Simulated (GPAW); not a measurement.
# O K-edge XANES of Li2O (Fm-3m)

Aim: the near-edge shape at the O K edge of Li2O (Fm-3m), and what the core hole does to it.

Program: GPAW 26.7.0. Level of theory: X-ray absorption from dipole matrix elements to empty bands, plane-wave PAW PBE. Results are calculated unless marked as measured.

## 1. Starting point

Symmetry: Fm-3m, No. 225, cubic system. Conventional cell: a = 4.610 Å, b = 4.610 Å, c = 4.610 Å, α = 90.00°, β = 90.00°, γ = 90.00°. Nearest to O lie 8 Li at 2.00 Å. Li has 4 O at 2.00 Å nearest. Farther neighbours and most contacts between anions are not listed.

## 2. The field without a hole

The ground state comes first: it tells whether the system has a gap, which decides how the excited electron is treated.

Input file scf.py:

```python
import numpy as np
from ase import Atoms
from ase.parallel import parprint, paropen
from gpaw import GPAW, PW, FermiDirac, Mixer, MixerDif, setup_paths
from gpaw.test import gen
setup_paths.insert(0, '.')
gen('O', name='nch1s', xcname='PBE', corehole=(1, 0, 0), write_xml=True)
from gpaw.mpi import world
world.barrier()

atoms = Atoms('OLi2',
    cell=[[0, 2.305, 2.305],
     [2.305, 0, 2.305],
     [2.305, 2.305, 0]],
    scaled_positions=[[0, 0, 0],
     [0.75, 0.75, 0.75],
     [0.25, 0.25, 0.25]],
    pbc=True)
atoms.calc = calc = GPAW(legacy_gpaw=True, mode=PW(500), xc='PBE', setups={0: 'nch1s'},
    kpts={'size': (9, 9, 9), 'gamma': True}, occupations=FermiDirac(0.05),
    charge=0, mixer=Mixer(0.1, 5, 50), maxiter=150,
    convergence={'density': 0.0001}, txt='scf.txt')
energy = atoms.get_potential_energy() + calc.get_reference_energy()
ef = calc.get_fermi_level()
out = dict(energy=energy, fermi=ef, forces=atoms.get_forces().tolist())
parprint(f'all-electron energy {energy:.4f} eV, Fermi level {ef:.4f} eV')
ev = np.array([[calc.get_eigenvalues(k, s) for k in range(len(calc.get_ibz_k_points()))] for s in range(calc.get_number_of_spins())])
out['homo'], out['lumo'], out['counts'] = ev[ev < ef].max(), ev[ev > ef].min(), sorted(set((ev < ef).sum((0, 2)).tolist()))
out['filled'] = (ev[:, 0] < ef).sum(1).tolist()
import json
with paropen('out.json', 'w') as f:
    json.dump(out, f)
```

On the command line:

```sh
OMP_NUM_THREADS=1 mpirun -n 4 gpaw python scf.py
```

Numbers of over 12 decimals in the logs are rounded to 6 here.

Log:

```text
Input parameters:
  convergence: {density: 0.0001}
  kpts: {gamma: True,
         size: (9, 9, 9)}
  maxiter: 150
  mixer: {backend: pulay,
          beta: 0.1,
          method: separate,
          nmaxold: 5,
          weight: 50}
  mode: {ecut: 500.0,
         name: pw}
  occupations: {fixmagmom: False,
                name: fermi-dirac,
                width: 0.05}
  setups: {0: nch1s}
  xc: PBE

Initialize ...

[... PAW data sets ...]

Reference energy: -2446.428056  # eV

Spin-paired calculation

[... convergence settings ...]
Symmetries present (total): 48
  [... symmetry matrices ...]

729 k-points: 9 x 9 x 9 Monkhorst-Pack grid
35 k-points in the irreducible part of the Brillouin zone
       k-points in crystal coordinates                weights
   0:     0.00000000    0.00000000    0.00000000          1/729
   1:     0.11111111    0.11111111    0.00000000          6/729
   2:     0.11111111    0.11111111    0.11111111          8/729
   3:     0.22222222    0.11111111    0.11111111         12/729
   4:     0.22222222    0.22222222    0.00000000          6/729
   5:     0.22222222    0.22222222    0.11111111         24/729
   6:     0.22222222    0.22222222    0.22222222          8/729
   7:     0.33333333    0.22222222    0.11111111         24/729
   8:     0.33333333    0.22222222    0.22222222         24/729
   9:     0.33333333    0.33333333   -0.33333333         12/729
          ...
  34:     0.44444444    0.44444444    0.44444444          8/729

Wave functions: Plane wave expansion
  Cutoff energy: 500.000 eV
  Number of coefficients (min, max): 609, 634
  Pulay-stress correction: 0.000000 eV/Ang^3 (de/decut=0.000000)
  Using FFTW library
  Wavefunction extrapolation:
    Improved wavefunction reuse through dual PAW basis

Occupation numbers: Fermi-Dirac:
  width: 0.0500  # eV

Eigensolver
   Davidson(niter=2)

Densities:
  Coarse grid: 18*18*18 grid
  Fine grid: 36*36*36 grid
  Total Charge: 0.000000

Density mixing:
  Method: separate
  Backend: pulay
  Linear mixing parameter: 0.1
  old densities: 5
  Width of damping distribution: 1.1
  Damping of long wavelength oscillations: 50

[... Hamiltonian set-up ...]
Number of atoms: 3
Number of atomic orbitals: 12
Number of bands in calculation: 9
Number of valence electrons: 8
Bands to converge: occupied

... initialized

Initializing position-dependent things.

Density initialized from atomic densities
Creating initial wave functions:
  9 bands from LCAO basis set

                  Li

           Li

       O

Atomic positions and initial magnetic moments

Positions:
   0 O      0.000000    0.000000    0.000000    ( 0.0000,  0.0000,  0.0000)
   1 Li     3.457500    3.457500    3.457500    ( 0.0000,  0.0000,  0.0000)
   2 Li     1.152500    1.152500    1.152500    ( 0.0000,  0.0000,  0.0000)

Unit cell:
           periodic     x           y           z      points  spacing
  1. axis:    yes    0.000000    2.305000    2.305000    18     0.1479
  2. axis:    yes    2.305000    0.000000    2.305000    18     0.1479
  3. axis:    yes    2.305000    2.305000    0.000000    18     0.1479

  Lengths:   3.259762   3.259762   3.259762
  Angles:   60.000000  60.000000  60.000000

Effective grid spacing dv^(1/3) = 0.1613

iter:   1   -14.778763
iter:   2   -14.394516   -1.96  -0.78
iter:   3   -14.017593   -1.81  -0.88
iter:   4   -13.992910   -2.61  -1.11
iter:   5   -13.999812   -3.06  -1.63
iter:   6   -13.999229   -4.42  -2.17
iter:   7   -13.998966c  -4.93  -2.37
iter:   8   -13.998965c  -6.91  -3.76
iter:   9   -13.998966c  -7.16  -3.87
iter:  10   -13.998966c  -7.92c -4.21c

Converged after 10 iterations.

Dipole moment: (-0.000000, -0.000000, -0.000000) |e|*Ang

Energy contributions relative to reference atoms: (reference = -2446.428056)

Kinetic:        +14.457762
Potential:      -12.341607
External:        +0.000000
XC:             -16.154444
Entropy (-ST):   -0.000000
Local:           +0.039324
SIC:             +0.000000
--------------------------
Free energy:    -13.998966
Extrapolated:   -13.998966

Showing only first 2 kpts
 Kpt  Band  Eigenvalues  Occupancy
  0     2      1.40548    2.00000
  0     3      1.40548    2.00000
  0     4      6.66806    0.00000
  0     5     13.37974    0.00000

  1     2      1.21916    2.00000
  1     3      1.21924    2.00000
  1     4      7.06884    0.00000
  1     5     13.49891    0.00000

Fermi level: 2.62051

Gap: 5.064 eV
Transition (v -> c):
  (s=0, k=0, n=3, [0.00, 0.00, 0.00]) -> (s=0, k=30, n=4, [0.44, 0.44, 0.00])
Direct/indirect transitions are different
Direct gap: 5.263 eV
Transition at: (s=0, k=0, n=3, [0.00, 0.00, 0.00])

Forces in eV/Ang:
  0 O    -0.00000    0.00000    0.00000
  1 Li   -0.00000   -0.00000    0.00000
  2 Li    0.00000    0.00000    0.00000
Scalar-relativistic atomic PBE calculation for O (Oxygen, Z=8)
Core hole in 1s state (1s occupation: 2.0)
300 radial gridpoints.
|------------------------------------------------|
|------------------------------------------------|
[... the atom generator's iteration count ...]

Energy contributions:
-------------------------
Kinetic:      +74.889487
XC:            -8.275248
Potential:   -141.614183
-------------------------
Total:        -74.999944

state      eigenvalue         ekin         rmax
-----------------------------------------------
1s^2.0 :   -18.913699    29.145489        0.129
2s^2.0 :    -0.880545     3.220963        0.871
2p^4.0 :    -0.331818     2.539146        0.819
-----------------------------------------------
(units: Bohr and Hartree)

Generating PAW setup
Kinetic energy of the core from tauc = 58.337696
Cutoffs:
rc(s)=1.300
rc(p)=1.130
rc(d)=1.170
rc(vbar)=1.300
rc(comp)=1.260
rc(nct)=1.300

Kinetic energy of the core states: 58.290978
Charge: 0.0
Core electrons: 2.0
Valence electrons: 6.0
Pseudo-core charge: 0.000736
Shape function alpha=6.299
Pseudo-electron charge 5.680117
state    eigenvalue         norm
--------------------------------
2s(2) :    -0.880545     1.081993
*s    :     0.119455
2p(4) :    -0.331818     0.878848
*p    :     0.668182
*d    :     0.000000
--------------------------------

Diagonalizing with gridspacing h=0.050

state   all-electron     PAW
-------------------------------
2s:      -0.880545    -0.881653
2p:      -0.331818    -0.335594
*d:                    0.049820
*f:                    0.077145
-------------------------------
all-electron energy -2460.4270 eV, Fermi level 2.6205 eV
```

Run time: 3.2 s. Hardware: 4 MPI ranks of Arm Neoverse V2, shared host; peak memory 0.16 GiB; 13 s of CPU time.

The mesh shows a gap of 5.06 eV, so the hole is first treated in a charged cell, without the excited electron.

## 3. Spectrum without a core hole, O atom 1

Without a hole the spectrum is the empty density of states of the right symmetry on the absorber, weighted by matrix elements. It needs only the small cell and serves as the baseline. The data set with a hole of occupation 0 only carries the core orbital.

The absorber has 8 Li at 2.00 Å (cubic, site symmetry m-3m).

Input file xas.py:

```python
import numpy as np
from ase import Atoms
from ase.parallel import parprint, paropen
from gpaw import GPAW, PW, FermiDirac, Mixer, MixerDif, setup_paths
from gpaw.test import gen
setup_paths.insert(0, '.')
gen('O', name='nch1s', xcname='PBE', corehole=(1, 0, 0), write_xml=True)
from gpaw.mpi import world
world.barrier()

atoms = Atoms('OLi2',
    cell=[[0, 2.305, 2.305],
     [2.305, 0, 2.305],
     [2.305, 2.305, 0]],
    scaled_positions=[[0, 0, 0],
     [0.75, 0.75, 0.75],
     [0.25, 0.25, 0.25]],
    pbc=True)
atoms.calc = calc = GPAW(legacy_gpaw=True, mode=PW(500), xc='PBE', setups={0: 'nch1s'},
    kpts={'size': (9, 9, 9), 'gamma': True}, occupations=FermiDirac(0.02),
    charge=0, mixer=Mixer(0.1, 5, 50), maxiter=150,
    convergence={'density': 0.0001}, txt='scf.txt')
energy = atoms.get_potential_energy() + calc.get_reference_energy()
ef = calc.get_fermi_level()
out = dict(energy=energy, fermi=ef, forces=atoms.get_forces().tolist())
parprint(f'all-electron energy {energy:.4f} eV, Fermi level {ef:.4f} eV')
ev = np.array([[calc.get_eigenvalues(k, s) for k in range(len(calc.get_ibz_k_points()))] for s in range(calc.get_number_of_spins())])
out['homo'], out['lumo'], out['counts'] = ev[ev < ef].max(), ev[ev > ef].min(), sorted(set((ev < ef).sum((0, 2)).tolist()))
out['filled'] = (ev[:, 0] < ef).sum(1).tolist()

from ase.units import Ha
from gpaw.xas import dipole_matrix_elements
nb = int(calc.get_number_of_electrons() / 2) + 18
top = nb
nscf = calc.fixed_density(kpts={'size': (8, 8, 8), 'gamma': True},
    convergence={'eigenstates': 1.0}, txt='nscf.txt')
nscf.diagonalize_full_hamiltonian(nbands=nb)
cell = atoms.cell.array
ops = [cell.T @ U.T @ np.linalg.inv(cell.T) for U in nscf.wfs.kd.symmetry.op_scc]
filled = [4]  # bands filled in the ground state, by spin
E = np.arange(-25, 34, 0.1)
fwhm = np.interp(E, [4, 25], [0.9, 3.5])
Y, X, zero, highest = 0, 0, 1e9, 1e9
for spin in range(nscf.get_number_of_spins()):
    wfs = nscf.wfs
    A = dipole_matrix_elements(wfs.setups[0])
    eps = np.zeros((wfs.kd.nibzkpts, nb))
    d = np.zeros((3, A.shape[1], wfs.kd.nibzkpts, nb), complex)
    for kpt in wfs.kpt_u:
        if kpt.s == spin and 0 in kpt.P_ani:
            eps[kpt.k] = kpt.eps_n * Ha
            d[:, :, kpt.k] = (kpt.weight * wfs.nspins / 2) ** 0.5 * np.inner(A, kpt.P_ani[0])
    world.sum(eps)
    world.sum(d)
    T = np.einsum('amkn,bmkn->abkn', d, d.conj()).real
    T = sum(np.einsum('ai,ijkn,bj->abkn', R, T, R) for R in ops) / len(ops)
    empty = np.ones_like(eps, bool) & (np.arange(nb) >= filled[spin])
    zero, highest = min(zero, eps[empty].min()), min(highest, eps[:, top - 1].min())
    lines = [(eps, T, empty)] if spin == 0 else lines + [(eps, T, empty)]
for eps, T, empty in lines:
    f = np.einsum('aakn->akn', T).reshape(3, -1)
    x = eps.ravel() - zero
    w = np.interp(x, E, fwhm) / 2.35482
    g = np.exp(-0.5 * ((E[:, None] - x) / w) ** 2) / (w * (2 * np.pi) ** 0.5)
    Y = Y + (f * empty.ravel()) @ g.T
    X = X + (f * ~empty.ravel()) @ g.T
out.update(E=E.round(2).tolist(), xas=Y.tolist(), xes=X.tolist(), zero=zero, valid=highest - zero, nk=len(eps), nb=nb)
for i in range(0, len(E), 10):
    parprint(f'{E[i]:7.2f}', *(f'{v:10.3e}' for v in Y[:, i]))
import json
with paropen('out.json', 'w') as f:
    json.dump(out, f)
```

On the command line:

```sh
OMP_NUM_THREADS=1 mpirun -n 4 gpaw python xas.py
```

Log:

```text
Input parameters:
  convergence: {density: 0.0001}
  kpts: {gamma: True,
         size: (9, 9, 9)}
  maxiter: 150
  mixer: {backend: pulay,
          beta: 0.1,
          method: separate,
          nmaxold: 5,
          weight: 50}
  mode: {ecut: 500.0,
         name: pw}
  occupations: {fixmagmom: False,
                name: fermi-dirac,
                width: 0.02}
  setups: {0: nch1s}
  xc: PBE

Initialize ...

[...]
*p    :     0.668182
*d    :     0.000000
--------------------------------

Diagonalizing with gridspacing h=0.050

state   all-electron     PAW
-------------------------------
2s:      -0.880545    -0.881653
2p:      -0.331818    -0.335594
*d:                    0.049820
*f:                    0.077145
-------------------------------
all-electron energy -2460.4270 eV, Fermi level 2.6205 eV
[...]
32.00  4.797e-05  4.797e-05  4.797e-05
  33.00  4.580e-05  4.580e-05  4.580e-05
[key lines of the parts left out:]
Converged after 10 iterations.
Dipole moment: (-0.000000, 0.000000, -0.000000) |e|*Ang
Free energy:    -13.998966
Fermi level: 2.62051
```

Wall time 8.1 s (4 MPI ranks); peak memory 0.21 GiB; 32 s of CPU time.

The O K spectrum, O atom 1, no core hole (energy from the lowest empty level; intensity scaled to a mean of 1 over the first 20 eV):

| E (eV) | intensity |
| --- | --- |
| -2.0 | 0.00 |
| -1.0 | 0.00 |
| 0.0 | 0.03 |
| 1.0 | 0.50 |
| 2.0 | 1.52 |
| 3.0 | 1.56 |
| 4.0 | 0.25 |
| 5.0 | 0.19 |
| 6.0 | 0.73 |
| 7.0 | 1.43 |
| 8.0 | 3.28 |
| 9.0 | 3.67 |
| 10.0 | 1.41 |
| 11.0 | 0.35 |
| 12.0 | 0.38 |
| 13.0 | 0.53 |
| 14.0 | 0.52 |
| 15.0 | 0.39 |
| 16.0 | 0.41 |
| 17.0 | 0.66 |
| 18.0 | 0.85 |
| 19.0 | 0.81 |
| 20.0 | 0.90 |
| 21.0 | 1.21 |
| 22.0 | 1.33 |
| 23.0 | 1.05 |
| 24.0 | 0.69 |
| 25.0 | 0.49 |
| 26.0 | 0.43 |
| 27.0 | 0.44 |
| 28.0 | 0.48 |
| 29.0 | 0.52 |
| 30.0 | 0.54 |
| 31.0 | 0.55 |
| 32.0 | 0.54 |

Main maxima below 24 eV (height): 2.5 eV (1.83), 8.6 eV (3.96), 13.4 eV (0.55) and 21.8 eV (1.34). A K edge sees empty p states on the absorber.

The same matrix elements for filled bands give the O K emission of O atom 1 (ground-state approximation; energy from the lowest empty level, largest value 1):

| E (eV) | emission |
| --- | --- |
| -24.00 | 0.00 |
| -23.25 | 0.00 |
| -22.50 | 0.00 |
| -21.75 | 0.00 |
| -21.00 | 0.00 |
| -20.25 | 0.00 |
| -19.50 | 0.00 |
| -18.75 | 0.00 |
| -18.00 | 0.00 |
| -17.25 | 0.00 |
| -16.50 | 0.00 |
| -15.75 | 0.00 |
| -15.00 | 0.00 |
| -14.25 | 0.00 |
| -13.50 | 0.00 |
| -12.75 | 0.00 |
| -12.00 | 0.00 |
| -11.25 | 0.00 |
| -10.50 | 0.00 |
| -9.75 | 0.00 |
| -9.00 | 0.00 |
| -8.25 | 0.02 |
| -7.50 | 0.26 |
| -6.75 | 0.56 |
| -6.00 | 0.99 |
| -5.25 | 0.63 |
| -4.50 | 0.06 |
| -3.75 | 0.00 |
| -3.00 | 0.00 |
| -2.25 | 0.00 |
| -1.50 | 0.00 |
| -0.75 | 0.00 |
| 0.00 | 0.00 |
| 0.75 | 0.00 |
| 1.50 | 0.00 |
| 2.25 | 0.00 |
| 3.00 | 0.00 |

Emission maxima: -5.8 eV (1.00).

## 4. Supercell without a hole, the energy reference

The photon energy needs a difference of total energies, so the cell and mesh of the coming hole run are first run without a hole.

scf.py, as its differences from that of step 2:

```diff
@@ -10,12 +10,33 @@
 
-atoms = Atoms('OLi2',
-    cell=[[0, 2.305, 2.305],
-     [2.305, 0, 2.305],
-     [2.305, 2.305, 0]],
+atoms = Atoms('O8Li16',
+    cell=[[0, 4.61, 4.61],
+     [4.61, 0, 4.61],
+     [4.61, 4.61, 0]],
     scaled_positions=[[0, 0, 0],
-     [0.75, 0.75, 0.75],
-     [0.25, 0.25, 0.25]],
+     [0, 0, 0.5],
+     [0, 0.5, 0],
+     [0.5, 0, 0],
+     [0, 0.5, 0.5],
+     [0.5, 0, 0.5],
+     [0.5, 0.5, 0],
+     [0.5, 0.5, 0.5],
+     [0.375, 0.375, 0.375],
+     [0.375, 0.375, 0.875],
+     [0.375, 0.875, 0.375],
+     [0.875, 0.375, 0.375],
+     [0.375, 0.875, 0.875],
+     [0.875, 0.375, 0.875],
+     [0.875, 0.875, 0.375],
+     [0.875, 0.875, 0.875],
+     [0.125, 0.125, 0.125],
+     [0.125, 0.125, 0.625],
+     [0.125, 0.625, 0.125],
+     [0.625, 0.125, 0.125],
+     [0.125, 0.625, 0.625],
+     [0.625, 0.125, 0.625],
+     [0.625, 0.625, 0.125],
+     [0.625, 0.625, 0.625]],
     pbc=True)
 atoms.calc = calc = GPAW(legacy_gpaw=True, mode=PW(500), xc='PBE', setups={0: 'nch1s'},
-    kpts={'size': (9, 9, 9), 'gamma': True}, occupations=FermiDirac(0.05),
+    kpts={'size': (4, 4, 4), 'gamma': True}, occupations=FermiDirac(0.02),
     charge=0, mixer=Mixer(0.1, 5, 50), maxiter=150,
```

On the command line:

```sh
OMP_NUM_THREADS=1 mpirun -n 4 gpaw python scf.py
```

Log:

```text
Input parameters:
  convergence: {density: 0.0001}
  kpts: {gamma: True,
         size: (4, 4, 4)}
  maxiter: 150
  mixer: {backend: pulay,
          beta: 0.1,
          method: separate,
          nmaxold: 5,
          weight: 50}
  mode: {ecut: 500.0,
         name: pw}
  occupations: {fixmagmom: False,
                name: fermi-dirac,
                width: 0.02}
  setups: {0: nch1s}
  xc: PBE

Initialize ...

[...]
--------------------------------
2s(2) :    -0.880545     1.081993
*s    :     0.119455
2p(4) :    -0.331818     0.878848
*p    :     0.668182
*d    :     0.000000
--------------------------------

Diagonalizing with gridspacing h=0.050

state   all-electron     PAW
-------------------------------
2s:      -0.880545    -0.881653
2p:      -0.331818    -0.335594
*d:                    0.049820
*f:                    0.077145
-------------------------------
all-electron energy -19683.4303 eV, Fermi level 2.6064 eV
[key lines of the parts left out:]
Converged after 14 iterations.
Dipole moment: (0.000000, 0.000000, 0.000000) |e|*Ang
Free energy:   -112.006628
Fermi level: 2.60641
```

The job ended after 17 s (4 MPI ranks; peak memory 0.33 GiB; 68 s of CPU time).

Reference energy: -19683.430 eV with the cores included.

(Part 1 of 3 ends here.)

[Banner, clock and machine lines of the logs are left out without a mark of their own.]

[Logs are printed without paths, hosts, clocks, repeated set-up lines and the standing remarks that a program may print on its own settings, such as how far it seeks lower states.]

[Hosts, paths, dates, database ids (printed as entryN), source tags and the programs' standing remarks are cut or masked in the printed files.]

[Lists of maxima count a maximum above −3 eV only where it reaches 4 % of the highest in the window and stands out from its surroundings by 2 % of it (1.5 % where it reaches 55 %); shoulders and weaker maxima are passed over, and of the rest the first, up to two pre-edge ones and the few strongest are named.]
